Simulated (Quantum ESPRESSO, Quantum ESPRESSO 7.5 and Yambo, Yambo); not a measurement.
**WSeS (2H monolayer (Janus)): G0W0 with Yambo, start to end**

Aim: the G0W0 gap of WSeS (2H monolayer (Janus)) on PBE, step by step.

Main program and level: Quantum ESPRESSO 7.5 and Yambo 5.3.0; PBE and many-body steps on it, plane waves.

**What was measured.**

- Gap 1.84 eV: optical gap, neutral exciton emission from PL; photoluminescence; 300 K; monolayer (non-encapsulated monolayer on SiO2/Si) (“The Defects Genome of 2D Janus Transition Metal Dichalcogenides”, 2024, arxiv:2403.06165).

Report form: the programs' logs are mostly left out.

## (1) Starting point

The cell holds 3 atoms: 1 W, 1 S and 1 Se. Its edges and angles: a = 3.253 Å, b = 3.253 Å, c = 16.000 Å, α = 90.0°, β = 90.0°, γ = 120.0°. Vacuum lies along c.

The structure was relaxed with PBE. The runs that relaxed it are not among those shown. Spin-orbit coupling is left out unless a step names it.

## (2) Ground state

This step: Quantum ESPRESSO 7.5; DFT, PBE, plane waves, norm-conserving pseudopotentials.

The ground-state density comes first.

The input, pw.in:

```
&control
  calculation = 'scf'
  prefix = 'x'
  outdir = 'o'
  pseudo_dir = 'pseudo'
/
&system
  ibrav = 0
  nat = 3
  ntyp = 3
  ecutwfc = 78.0
  nbnd = 23
  force_symmorphic = .true.
/
&electrons
  conv_thr = 1e-10
  electron_maxstep = 80
  mixing_beta = 0.5
/
ATOMIC_SPECIES
  W 183.84 W.upf
  S 32.06 S.upf
  Se 78.971 Se.upf
CELL_PARAMETERS angstrom
  3.2527246284 -0.0000000001 0.0000000000
  -1.6263623141 2.8169421597 0.0000000000
  0.0000000000 0.0000000000 16.0000000000
ATOMIC_POSITIONS crystal
  W 0.3333333333 0.6666666667 0.5036868736
  S 0.6666666667 0.3333333333 0.5997423433
  Se 0.6666666667 0.3333333333 0.3965707831
K_POINTS automatic
  12 12 1 0 0 0
```

On the command line:

```
$ OMP_NUM_THREADS=1 mpirun -n 4 pw.x -nk 4 -in pw.in > pw.out
```

It took 34 s on 4 MPI ranks of Arm Neoverse V1, shared host; peak memory 0.58 GiB.

This step gave:

```
total energy               : -5665.4258 eV
gap                        : 1.695 eV
k of the valence top       : 0.3333, 0.3333, 0
k of the conduction bottom : 0.3333, 0.3333, 0
least direct gap           : 1.695 eV
```

The gap is direct, at (0.333, 0.333, 0.000).

## (3) Bands along the symmetry lines

Levels along a band path, at the cheap level, show where the edges lie and whether the meshes to come will hold them.

The input, pw.in:

```
&control
  calculation = 'bands'
  prefix = 'x'
  outdir = 'o'
  pseudo_dir = 'pseudo'
/
&system
  ibrav = 0
  nat = 3
  ntyp = 3
  ecutwfc = 78.0
  nbnd = 24
  force_symmorphic = .true.
/
&electrons
  conv_thr = 1e-9
  electron_maxstep = 80
  diago_full_acc = .true.
  diago_thr_init = 5e-6
/
ATOMIC_SPECIES
  W 183.84 W.upf
  S 32.06 S.upf
  Se 78.971 Se.upf
CELL_PARAMETERS angstrom
  3.2527246284 -0.0000000001 0.0000000000
  -1.6263623141 2.8169421597 0.0000000000
  0.0000000000 0.0000000000 16.0000000000
ATOMIC_POSITIONS crystal
  W 0.3333333333 0.6666666667 0.5036868736
  S 0.6666666667 0.3333333333 0.5997423433
  Se 0.6666666667 0.3333333333 0.3965707831
K_POINTS crystal
  25
  0.00000000 0.00000000 0.00000000 1
  0.06250000 0.00000000 0.00000000 1
  0.12500000 0.00000000 0.00000000 1
  0.18750000 0.00000000 0.00000000 1
  0.25000000 0.00000000 0.00000000 1
  0.31250000 0.00000000 0.00000000 1
  0.37500000 0.00000000 0.00000000 1
  0.43750000 0.00000000 0.00000000 1
  0.50000000 0.00000000 0.00000000 1
  0.47916667 0.04166667 0.00000000 1
  0.45833333 0.08333333 0.00000000 1
  0.43750000 0.12500000 0.00000000 1
  0.41666666 0.16666666 0.00000000 1
  0.39583333 0.20833333 0.00000000 1
  0.37500000 0.25000000 0.00000000 1
  0.35416666 0.29166666 0.00000000 1
  0.33333333 0.33333333 0.00000000 1
  0.29166666 0.29166666 0.00000000 1
  0.25000000 0.25000000 0.00000000 1
  0.20833333 0.20833333 0.00000000 1
  0.16666666 0.16666666 0.00000000 1
  0.12500000 0.12500000 0.00000000 1
  0.08333333 0.08333333 0.00000000 1
  0.04166667 0.04166667 0.00000000 1
  0.00000000 0.00000000 0.00000000 1
```

It took 13 s on 4 MPI ranks; peak memory 0.41 GiB; 53 s of CPU time.

Numbers from this step:

- gap: 1.695 eV
- k of the valence top: 0.3333, 0.3333, 0
- k of the conduction bottom: 0.3333, 0.3333, 0
- least direct gap: 1.695 eV

The gap is 1.695 eV, as in the run before at this level.

Electronic bands along the path, in eV, zero at the top of the highest filled band:

```csv
point,band 15,band 16,band 17,band 18,band 19,band 20,band 21,band 22
Γ,-2.20,-1.27,-1.27,-0.06,2.90,2.90,3.13,3.13
halfway,-2.59,-1.70,-1.61,-0.79,2.06,2.48,3.05,4.00
M,-3.19,-2.11,-1.03,-0.90,2.61,2.95,3.81,4.53
halfway,-3.34,-2.69,-2.11,-0.36,2.31,3.23,3.63,4.43
K,-3.77,-3.24,-2.31,0.00,1.69,3.10,3.74,5.17
halfway,-3.27,-2.07,-1.41,-0.70,1.82,2.57,2.89,4.35
Γ,-2.20,-1.27,-1.27,-0.06,2.90,2.90,3.13,3.13
```

## (4) Empty states on the mesh, 9×9×1 mesh, 86 bands

The sums over transitions need many empty states on a uniform mesh; this step solves for them.

The input, pw.in:

```
&control
  calculation = 'nscf'
  prefix = 'x'
  outdir = 'o'
  pseudo_dir = 'pseudo'
/
&system
  ibrav = 0
  nat = 3
  ntyp = 3
  ecutwfc = 78.0
  nbnd = 86
  force_symmorphic = .true.
/
&electrons
  conv_thr = 1e-9
  electron_maxstep = 80
  diago_full_acc = .true.
  diago_thr_init = 5e-6
/
ATOMIC_SPECIES
  W 183.84 W.upf
  S 32.06 S.upf
  Se 78.971 Se.upf
CELL_PARAMETERS angstrom
  3.2527246284 -0.0000000001 0.0000000000
  -1.6263623141 2.8169421597 0.0000000000
  0.0000000000 0.0000000000 16.0000000000
ATOMIC_POSITIONS crystal
  W 0.3333333333 0.6666666667 0.5036868736
  S 0.6666666667 0.3333333333 0.5997423433
  Se 0.6666666667 0.3333333333 0.3965707831
K_POINTS automatic
  9 9 1 0 0 0
```

The job ended after 33 s (4 MPI ranks; peak memory 0.65 GiB).

This step gave:

| Property | Result |
| --- | --- |
| gap | 1.695 eV |
| k of the valence top | 0.3333, 0.3333, 0 |
| k of the conduction bottom | 0.3333, 0.3333, 0 |
| least direct gap | 1.695 eV |
| k points computed | 12 |
| lowest point of the top converged band, above the valence top | 31.64 eV |

On this mesh the gap is 1.695 eV.

## (5) Conversion and set-up

This step: Yambo 5.3.0; conversion and set-up on PBE, plane waves, norm-conserving pseudopotentials.

The states are converted to the many-body program's format and the q mesh is built.

On the command line:

```
$ (cd o/x.save; p2y > p2y.log; mv SAVE ../..); yambo > setup.log
```

## (6) Screening and self-energy, 9×9×1 mesh, 86 bands, screening to 129.3 eV

Now the one-shot GW correction: screening in the RPA, then the self-energy of the levels asked for.

This step: G0W0 on PBE, plane waves, norm-conserving pseudopotentials.

The input, gw1.in:

```
HF_and_locXC
gw0
dyson
ppa
em1d
rim_cut
rim_w
RandQpts= 3000000
RandGvec= 100 RL
CUTGeo= "slab z"
RandGvecW= 9 RL
EXXRLvcs= 78 Ry
VXCRLvcs= 312 Ry
Chimod= "HARTREE"
% BndsRnXp
 1 | 86 |
%
NGsBlkXp= 9.5 Ry
% LongDrXp
 1 | 1 | 0 |
%
% GbndRnge
 1 | 86 |
%
DysSolver= "n"
ExtendOut
PPAPntXp= 27.21138 eV
% QPkrange
 1 | 12 | 15 | 22 |
%
```

On the command line:

```
$ OMP_NUM_THREADS=1 mpirun -n 4 yambo -F gw1.in -J gw1 -C gw1 > gw1.log
```

This step gave:

| Property | Result |
| --- | --- |
| G0W0 gap on the mesh | 2.653 eV |
| starting gap on the mesh | 1.695 eV |
| k of the valence top | 0.3333, 0.3333, 0 |
| k of the conduction bottom | 0.1111, 0.2222, 0 |
| least direct G0W0 gap on the computed points | 2.778 eV |
| Z at the valence top | 0.7641 |
| Z at the conduction bottom | 0.7686 |

The gap on the mesh goes from 1.69 eV to 2.65 eV, a correction of +0.96 eV.

Limits: finite bands, cutoff and mesh; exchange with frozen shells missing; no spin-orbit coupling. v1 is the top filled band, c1 the lowest empty one. Levels before and after the correction, in eV, zero at the valence-band top of each column:

```csv
,conduction bottom,valence top
Kohn-Sham,1.69,0.00
G0W0,2.65,0.00
```

```csv
,level,energy (eV)
Kohn-Sham,(0.111 0.222 0) v3,-1.941
Kohn-Sham,(0.111 0.222 0) v2,-1.521
Kohn-Sham,(0.111 0.222 0) v1,-0.759
Kohn-Sham,(0.111 0.222 0) c1,1.891
Kohn-Sham,(0.111 0.222 0) c2,2.557
Kohn-Sham,(0.111 0.222 0) c3,3.006
Kohn-Sham,(0.333 0.333 0) v3,-3.238
Kohn-Sham,(0.333 0.333 0) v2,-2.305
Kohn-Sham,(0.333 0.333 0) v1,0.000
Kohn-Sham,(0.333 0.333 0) c1,1.695
Kohn-Sham,(0.333 0.333 0) c2,3.099
Kohn-Sham,(0.333 0.333 0) c3,3.738
G0W0,(0.111 0.222 0) v3,-2.487
G0W0,(0.111 0.222 0) v2,-2.321
G0W0,(0.111 0.222 0) v1,-0.880
G0W0,(0.111 0.222 0) c1,2.653
G0W0,(0.111 0.222 0) c2,3.526
G0W0,(0.111 0.222 0) c3,4.018
G0W0,(0.333 0.333 0) v3,-4.100
G0W0,(0.333 0.333 0) v2,-3.009
G0W0,(0.333 0.333 0) v1,0.000
G0W0,(0.333 0.333 0) c1,2.778
G0W0,(0.333 0.333 0) c2,4.069
G0W0,(0.333 0.333 0) c3,4.757
```

## (7) Where the time went

Times are wall times on the hardware named with each run, good to a factor of about two.

```csv
step,time,memory (GiB)
ground state,34 s,0.58
bands along the symmetry lines,13 s,0.41
empty states on the mesh,33 s,0.65
```

## (8) What came out

| Item | Value |
| --- | --- |
| PBE gap | 1.69 eV, direct |
| G0W0 gap on the mesh | 2.65 eV |
| GW settings | 9×9×1 mesh, 86 bands, screening to 129.3 eV, Godby-Needs plasmon pole |
| known limits | not at the basis limit; exchange with frozen shells missing; no spin-orbit coupling |

G0W0 moves the gap on the mesh from 1.69 eV to 2.65 eV (+0.96 eV), with Z of 0.76 and 0.77 at the edges. G0W0 makes the gap indirect: the least direct gap computed is 2.78 eV. The dearest step here is «screening and self-energy». Against experiment, by G0W0@PBE: the direct gap of 2.78 eV lies +0.94 eV from the measured 1.84 eV (exciton, 300 K, 2024). An exciton line or allowed optical edge lies below the quasiparticle gap by the binding energy; a forbidden edge can push the onset above it. The computed sheet is free-standing; a substrate or cover screens it further and lowers both gap and binding, while the exciton line moves little. The calculation has static nuclei and no excitons; a measured gap holds zero-point and thermal motion, which mostly lowers it. A miss this large is more than these effects usually give: the weak screening of a free sheet binds excitons tightly, and optical edges lie far under the quasiparticle gap. With atoms this heavy the missing spin-orbit coupling can matter too. Bands and cutoff are finite, so the gap is not at the basis limit. The miss can reach some tenths of an eV and take either sign; the mesh is an error of its own. The norm-conserving file of at least one element keeps a d shell over frozen s and p shells of the same row. Exchange with those shells is missing from the self-energy, an error of 0.3 to 0.9 eV in cases checked, whose sign depends on which edge lies on those atoms.

[Paths, hosts, dates, memory and timing lines, banners, echoed tables and standing remarks are left out of the program output.]

[Logs are printed without paths, hosts, clocks, repeated set-up lines and the standing remarks that a program may print on its own settings, such as how far it seeks lower states.]

[Runs of the session that timed out or met a known fault of the program may be left out.]

[Hosts, paths, dates, database ids (printed as entryN), source tags and the programs' standing remarks are cut or masked in the printed files.]
